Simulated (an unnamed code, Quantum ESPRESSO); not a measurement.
# K2Te (Fm-3m): zone-centre phonons

Aim: the zone-centre modes of K2Te (Fm-3m).

Method: DFT LDA, scalar-relativistic, plane waves, PseudoDojo norm-conserving pseudopotentials, in Quantum ESPRESSO 7.5.

The database entry behind the starting cell differs from later determinations by our own check (0.1 to 0.3 % short, probably kX units), so it need not match the best structure at ambient conditions.

### Step 1. Starting point

It takes space group Fm-3m (No. 225, cubic). The conventional cell has a = 8.152 Å, b = 8.152 Å, c = 8.152 Å, α = 90.00°, β = 90.00°, γ = 90.00°. Nearest to K lie 4 Te at 3.53 Å. Nearest to Te lie 8 K at 3.53 Å. Farther neighbours and most contacts between anions are not listed.

Structure file:

```cif
data_structure
_symmetry_space_group_name_H-M 'P 1'
_symmetry_Int_Tables_number 1
_cell_length_a 5.7643
_cell_length_b 5.7643
_cell_length_c 5.7643
_cell_angle_alpha 60.000
_cell_angle_beta 60.000
_cell_angle_gamma 60.000
_cell_volume 135.44
loop_
_atom_site_label
_atom_site_type_symbol
_atom_site_fract_x
_atom_site_fract_y
_atom_site_fract_z
_atom_site_occupancy
K1 K 0.75000 0.75000 0.75000 1
K2 K 0.25000 0.25000 0.25000 1
Te3 Te 0.00000 0.00000 0.00000 1
```

### Step 2. A probe with smearing

A cheap run with smearing and empty bands tells whether the crystal has a gap, which decides between fixed occupations and smearing later on.

Contents of probe.in:

```
&CONTROL
  calculation = 'scf'
  prefix      = 'x'
  outdir      = './tmp'
  pseudo_dir  = './pseudo'
  tprnfor     = .true.
  tstress     = .true.
  verbosity   = 'high'
/
&SYSTEM
  ibrav       = 0
  nat         = 3
  ntyp        = 2
  ecutwfc     = 68.0
  occupations = 'smearing'
  smearing    = 'gaussian'
  degauss     = 0.01
/
&ELECTRONS
  conv_thr         = 1.0d-07
  mixing_beta      = 0.7
  electron_maxstep = 100
/
ATOMIC_SPECIES
 K      39.0983  K.upf
 Te    127.6000  Te.upf
CELL_PARAMETERS angstrom
    -4.076000000    0.000000000    4.076000000
     0.000000000    4.076000000    4.076000000
    -4.076000000    4.076000000    0.000000000
ATOMIC_POSITIONS crystal
 K      0.750000000   0.750000000   0.750000000
 K      0.250000000   0.250000000   0.250000000
 Te     0.000000000   0.000000000   0.000000000
K_POINTS automatic
 4 4 4 0 0 0
```

Started as:

```console
OMP_NUM_THREADS=1 mpirun -n 4 pw.x -nk 4 -in probe.in > probe.out
```

Log:

```text
[banners, grids, parts of the stress and lines that vanish by symmetry left out]
Program PWSCF v.7.5
     Message from routine setup:
     using ibrav=0 with symmetry is DISCOURAGED, use correct ibrav instead
[...]
kinetic-energy cutoff     =      68.0000  Ry
     charge density cutoff     =     272.0000  Ry
     scf convergence threshold =      1.0E-07
[...]
Exchange-correlation= SLA  PW   NOGX NOGC
                           (   1   4   0   0   0   0   0)
[...]
48 Sym. Ops., with inversion, found
[...]
(     0          1          0      )
                  (     0          0          1      )
[...]
(  0.0000000  1.0000000  0.0000000 )
                  ( -0.0000000 -0.0000000  1.0000000 )
[...]
(     1          0         -1      )
                  (     0          0         -1      )
[...]
(     0          1         -1      )
                  (     0          1          0      )
[...]
( -1.0000000  0.0000000  0.0000000 )
                  (  0.0000000  1.0000000 -0.0000000 )
[...]
number of k points=     8  Gaussian smearing, width (Ry)=  0.0100
[...]
End of self-consistent calculation
[...]
the Fermi energy is     3.3944 ev
!    total energy              =    -329.17278428 Ry
[...]
convergence has been achieved in   8 iterations
[...]
atom    1 type  1   force =    -0.00000000    0.00000000   -0.00000000
     atom    2 type  1   force =    -0.00000000   -0.00000000    0.00000000
     atom    3 type  2   force =     0.00000000    0.00000000    0.00000000
[...]
Total force =     0.000000     Total SCF correction =     0.000000
[...]
total   stress  (Ry/bohr**3)                   (kbar)     P=      -13.43
[...]
XML data file, charge density, pseudopotentials, collected wavefunctions

   JOB DONE.
```

The job ended after 6 s (4 MPI ranks of Arm Neoverse V2, shared host).

Read from the output:

| Item | Value |
| --- | --- |
| volume per atom | 45.15 Å³ |
| pressure | -1.343 GPa |
| gap on the k-mesh | 1.961 eV |

A gap of 2.0 eV opens on this mesh, so the crystal is taken as an insulator; the start stands at -1.3 GPa.

### Step 3. Relaxation

The harmonic expansion starts where the forces on the atoms vanish, and stress shifts the frequencies, so cell and atoms are relaxed with tight thresholds.

Contents of relax.in:

```
&CONTROL
  calculation   = 'vc-relax'
  prefix        = 'x'
  outdir        = './tmp'
  pseudo_dir    = './pseudo'
  tprnfor       = .true.
  tstress       = .true.
  forc_conv_thr = 2.0d-05
  etot_conv_thr = 1.0d-07
  nstep         = 40
/
&SYSTEM
  ibrav       = 0
  nat         = 3
  ntyp        = 2
  ecutwfc     = 68.0
  occupations = 'fixed'
  nbnd        = 19
/
&ELECTRONS
  conv_thr         = 1.0d-11
  mixing_beta      = 0.7
  electron_maxstep = 100
/
&IONS
/
&CELL
  press_conv_thr = 0.1
/
ATOMIC_SPECIES
 K      39.0983  K.upf
 Te    127.6000  Te.upf
CELL_PARAMETERS angstrom
    -4.076000000    0.000000000    4.076000000
     0.000000000    4.076000000    4.076000000
    -4.076000000    4.076000000    0.000000000
ATOMIC_POSITIONS crystal
 K      0.750000000   0.750000000   0.750000000
 K      0.250000000   0.250000000   0.250000000
 Te     0.000000000   0.000000000   0.000000000
K_POINTS automatic
 6 6 6 0 0 0
```

Started as:

```console
OMP_NUM_THREADS=1 mpirun -n 4 pw.x -nk 4 -in relax.in > relax.out
```

Log:

```text
[banners, grids, parts of the stress and lines that vanish by symmetry left out]
[banner, memory and clock lines left out]
Program PWSCF v.7.5

[...]
kinetic-energy cutoff     =      68.0000  Ry
     charge density cutoff     =     272.0000  Ry
     scf convergence threshold =      1.0E-11
[...]
energy convergence thresh.=      1.0E-07
     force convergence thresh. =      2.0E-05
     press convergence thresh. =      1.0E-01
     Exchange-correlation= SLA  PW   NOGX NOGC
                           (   1   4   0   0   0   0   0)
[...]
48 Sym. Ops., with inversion, found
[...]
number of k points=    16
[...]
End of self-consistent calculation
[...]
highest occupied, lowest unoccupied level (ev):     2.4062    4.3683
!    total energy              =    -329.17285154 Ry
[...]
convergence has been achieved in  11 iterations
[...]
atom    1 type  1   force =     0.00000000    0.00000000    0.00000000
     atom    2 type  1   force =    -0.00000000   -0.00000000    0.00000000
     atom    3 type  2   force =     0.00000000   -0.00000000    0.00000000
     Total force =     0.000000     Total SCF correction =     0.000000
[...]
total   stress  (Ry/bohr**3)                   (kbar)     P=      -13.46
[...]
number of bfgs steps    =   0
[...]
CELL_PARAMETERS (angstrom)
[...]
ATOMIC_POSITIONS (crystal)
K                0.7500000000        0.7500000000        0.7500000000
K                0.2500000000        0.2500000000        0.2500000000
Te               0.0000000000        0.0000000000       -0.0000000000
[...]
New effective cutoffs (rho, wfc):  273.24   68.31
[...]
End of self-consistent calculation
[...]
highest occupied, lowest unoccupied level (ev):     2.4487    4.4260
!    total energy              =    -329.17340343 Ry
[...]
convergence has been achieved in   7 iterations
[...]
atom    1 type  1   force =    -0.00000000    0.00000000   -0.00000000
     atom    2 type  1   force =    -0.00000000    0.00000000    0.00000000
     atom    3 type  2   force =    -0.00000000   -0.00000000    0.00000000
     Total force =     0.000000     Total SCF correction =     0.000000
[...]
total   stress  (Ry/bohr**3)                   (kbar)     P=      -12.48
[...]
number of bfgs steps    =   1
[...]
WARNING: bfgs curvature condition failed, Theta= 0.867
[...]
CELL_PARAMETERS (angstrom)
[...]
ATOMIC_POSITIONS (crystal)
K                0.7500000000        0.7500000000        0.7500000000
[...]
New effective cutoffs (rho, wfc):  275.13   68.78
[...]
End of self-consistent calculation
[...]
highest occupied, lowest unoccupied level (ev):     2.5133    4.5137
!    total energy              =    -329.17414775 Ry
[...]
convergence has been achieved in   8 iterations
[...]
atom    1 type  1   force =     0.00000000   -0.00000000    0.00000000
     atom    2 type  1   force =     0.00000000    0.00000000   -0.00000000
     atom    3 type  2   force =     0.00000000    0.00000000    0.00000000
     Total force =     0.000000     Total SCF correction =     0.000000
[...]
total   stress  (Ry/bohr**3)                   (kbar)     P=      -10.98
[...]
number of bfgs steps    =   2
[...]
CELL_PARAMETERS (angstrom)
[...]
ATOMIC_POSITIONS (crystal)
[...]
Total force =     0.000000     Total SCF correction =     0.000000
[...]
total   stress  (Ry/bohr**3)                   (kbar)     P=       -5.03
[...]
number of bfgs steps    =   4
[...]
CELL_PARAMETERS (angstrom)
[...]
ATOMIC_POSITIONS (crystal)
[...]
New effective cutoffs (rho, wfc):  288.39   72.10
[...]
highest occupied, lowest unoccupied level (ev):     2.9894    5.1420
!    total energy              =    -329.17648020 Ry
[...]
convergence has been achieved in  11 iterations
[...]
Total force =     0.000000     Total SCF correction =     0.000000
[...]
total   stress  (Ry/bohr**3)                   (kbar)     P=        0.27
[...]
number of bfgs steps    =   5
[...]
CELL_PARAMETERS (angstrom)
[...]
ATOMIC_POSITIONS (crystal)
[...]
New effective cutoffs (rho, wfc):  288.09   72.02
[...]
highest occupied, lowest unoccupied level (ev):     2.9784    5.1276
!    total energy              =    -329.17648134 Ry
[...]
convergence has been achieved in   7 iterations
[...]
atom    2 type  1   force =     0.00000000   -0.00000000    0.00000000
     atom    3 type  2   force =     0.00000000    0.00000000    0.00000000
     Total force =     0.000000     Total SCF correction =     0.000000
[...]
total   stress  (Ry/bohr**3)                   (kbar)     P=       -0.01
[...]
number of bfgs steps    =   6
[...]
small trust_radius: resetting bfgs history
[...]
CELL_PARAMETERS (angstrom)
[...]
ATOMIC_POSITIONS (crystal)
[...]
New effective cutoffs (rho, wfc):  288.09   72.02
[...]
End of self-consistent calculation
[...]
highest occupied, lowest unoccupied level (ev):     2.9784    5.1277
!    total energy              =    -329.17648134 Ry
[...]
convergence has been achieved in   3 iterations
[...]
atom    1 type  1   force =    -0.00000000    0.00000000   -0.00000000
     atom    2 type  1   force =     0.00000000   -0.00000000    0.00000000
     atom    3 type  2   force =    -0.00000000   -0.00000000    0.00000000
     Total force =     0.000000     Total SCF correction =     0.000000
[...]
total   stress  (Ry/bohr**3)                   (kbar)     P=       -0.01
[...]
bfgs converged in   8 scf cycles and   7 bfgs steps
[...]
End of BFGS Geometry Optimization
     Final enthalpy           =    -329.1764813370 Ry
     File ./tmp/x.bfgs deleted, as requested
[...]
CELL_PARAMETERS (angstrom)
[...]
ATOMIC_POSITIONS (crystal)
[...]
K                0.2500000000        0.2500000000        0.2500000000
Te               0.0000000000       -0.0000000000       -0.0000000000
[...]
Final scf calculation at the relaxed structure.
[...]
kinetic-energy cutoff     =      68.0000  Ry
     charge density cutoff     =     272.0000  Ry
     scf convergence threshold =      1.0E-13
[...]
press convergence thresh. =      1.0E-01
     Exchange-correlation= SLA  PW   NOGX NOGC
                           (   1   4   0   0   0   0   0)
[...]
48 Sym. Ops., with inversion, found
[...]
number of k points=    16
[...]
c_bands:  1 eigenvalues not converged
     c_bands:  1 eigenvalues not converged
[...]
End of self-consistent calculation
[...]
highest occupied, lowest unoccupied level (ev):     2.9784    5.1277
!    total energy              =    -329.17608730 Ry
[...]
convergence has been achieved in  13 iterations
[...]
atom    1 type  1   force =     0.00000000   -0.00000000    0.00000000
     atom    2 type  1   force =     0.00000000    0.00000000    0.00000000
     atom    3 type  2   force =     0.00000000   -0.00000000    0.00000000
     Total force =     0.000000     Total SCF correction =     0.000000
[...]
total   stress  (Ry/bohr**3)                   (kbar)     P=       -1.59
[...]
XML data file, charge density, pseudopotentials, collected wavefunctions
```

Run time: 84 s. Hardware: 4 MPI ranks.

The steps of the relaxation:

```csv
step,energy less that of the first step (eV),largest force (eV/Å),pressure (GPa),volume (Å³)
1,0.0000,0.0000,-1.35,135.44
2,-0.0075,0.0000,-1.25,134.51
3,-0.0176,0.0000,-1.10,133.12
4,-0.0303,0.0000,-0.87,131.07
5,-0.0433,0.0000,-0.50,128.02
6,-0.0494,0.0000,0.03,124.05
7,-0.0494,0.0000,0.00,124.24
8,-0.0494,0.0000,0.00,124.24
9,-0.0440,0.0000,-0.16,124.24
```

| conventional cell, symmetrised | before | after | change |
| --- | --- | --- | --- |
| a (Å) | 8.152 | 7.921 | -2.8 % |
| b (Å) | 8.152 | 7.921 | -2.8 % |
| c (Å) | 8.152 | 7.921 | -2.8 % |
| volume (Å³/atom) | 45.15 | 41.41 | -8.3 % |

Final coordinates:

```
K Te
1.0
    -3.96043    0.00000    3.96043
     0.00000    3.96043    3.96043
    -3.96043    3.96043    0.00000
K Te
2 1
Direct
  0.75000 0.75000 0.75000
  0.25000 0.25000 0.25000
  0.00000 0.00000 0.00000
```

The last row of the table of steps is pw.x's closing run on a basis chosen anew for the final cell, so its energy can jump.

Numbers from this step:

```yaml
volume_per_atom: 41.41 Å³
pressure: -0.159 GPa
gap_on_the_k_mesh: 2.149 eV
```

The volume changes by -8.3 % from the cell with which this run began.

### Step 4. Ground state

Perturbation theory inherits every error of the wavefunctions, so the threshold is set near the limit of the arithmetic. With a gap, occupations are fixed, which also allows the response to an electric field.

Contents of scf.in:

```
&CONTROL
  calculation = 'scf'
  prefix      = 'x'
  outdir      = './tmp'
  pseudo_dir  = './pseudo'
  tprnfor     = .true.
  tstress     = .true.
/
&SYSTEM
  ibrav       = 0
  nat         = 3
  ntyp        = 2
  ecutwfc     = 68.0
  occupations = 'fixed'
  nbnd        = 19
/
&ELECTRONS
  conv_thr         = 1.0d-12
  mixing_beta      = 0.7
  electron_maxstep = 100
/
ATOMIC_SPECIES
 K      39.0983  K.upf
 Te    127.6000  Te.upf
CELL_PARAMETERS angstrom
    -3.960432702    0.000000000    3.960432702
     0.000000000    3.960432702    3.960432702
    -3.960432702    3.960432702    0.000000000
ATOMIC_POSITIONS crystal
 K      0.750000000   0.750000000   0.750000000
 K      0.250000000   0.250000000   0.250000000
 Te     0.000000000   0.000000000   0.000000000
K_POINTS automatic
 6 6 6 0 0 0
```

Started as:

```console
OMP_NUM_THREADS=1 mpirun -n 4 pw.x -nk 4 -in scf.in > scf.out
```

Log:

```text
[banners, grids, parts of the stress and lines that vanish by symmetry left out]
[banner, memory and clock lines left out]
Program PWSCF v.7.5

[...]
kinetic-energy cutoff     =      68.0000  Ry
     charge density cutoff     =     272.0000  Ry
     scf convergence threshold =      1.0E-12
[...]
Exchange-correlation= SLA  PW   NOGX NOGC
                           (   1   4   0   0   0   0   0)
[...]
48 Sym. Ops., with inversion, found
[...]
number of k points=    16
[...]
End of self-consistent calculation
[...]
highest occupied, lowest unoccupied level (ev):     2.9784    5.1277
!    total energy              =    -329.17608730 Ry
[...]
convergence has been achieved in  13 iterations
[...]
atom    1 type  1   force =     0.00000000    0.00000000    0.00000000
     atom    2 type  1   force =     0.00000000    0.00000000   -0.00000000
     atom    3 type  2   force =    -0.00000000    0.00000000   -0.00000000
     Total force =     0.000000     Total SCF correction =     0.000000
[...]
total   stress  (Ry/bohr**3)                   (kbar)     P=       -1.59
[...]
XML data file, charge density, pseudopotentials, collected wavefunctions
```

It took 14 s on 4 MPI ranks; 56 s of CPU time.

The cell stands at -0.16 GPa, close enough for phonons.

(Part 1 of 3 ends here.)

[Host names and launcher messages were left out of these logs when they were recorded.]

[Logs are printed without paths, hosts, clocks, repeated set-up lines and the standing remarks that a program may print on its own settings, such as how far it seeks lower states.]

[Hosts, paths, dates, database ids (printed as entryN), source tags and the programs' standing remarks are cut or masked in the printed files.]
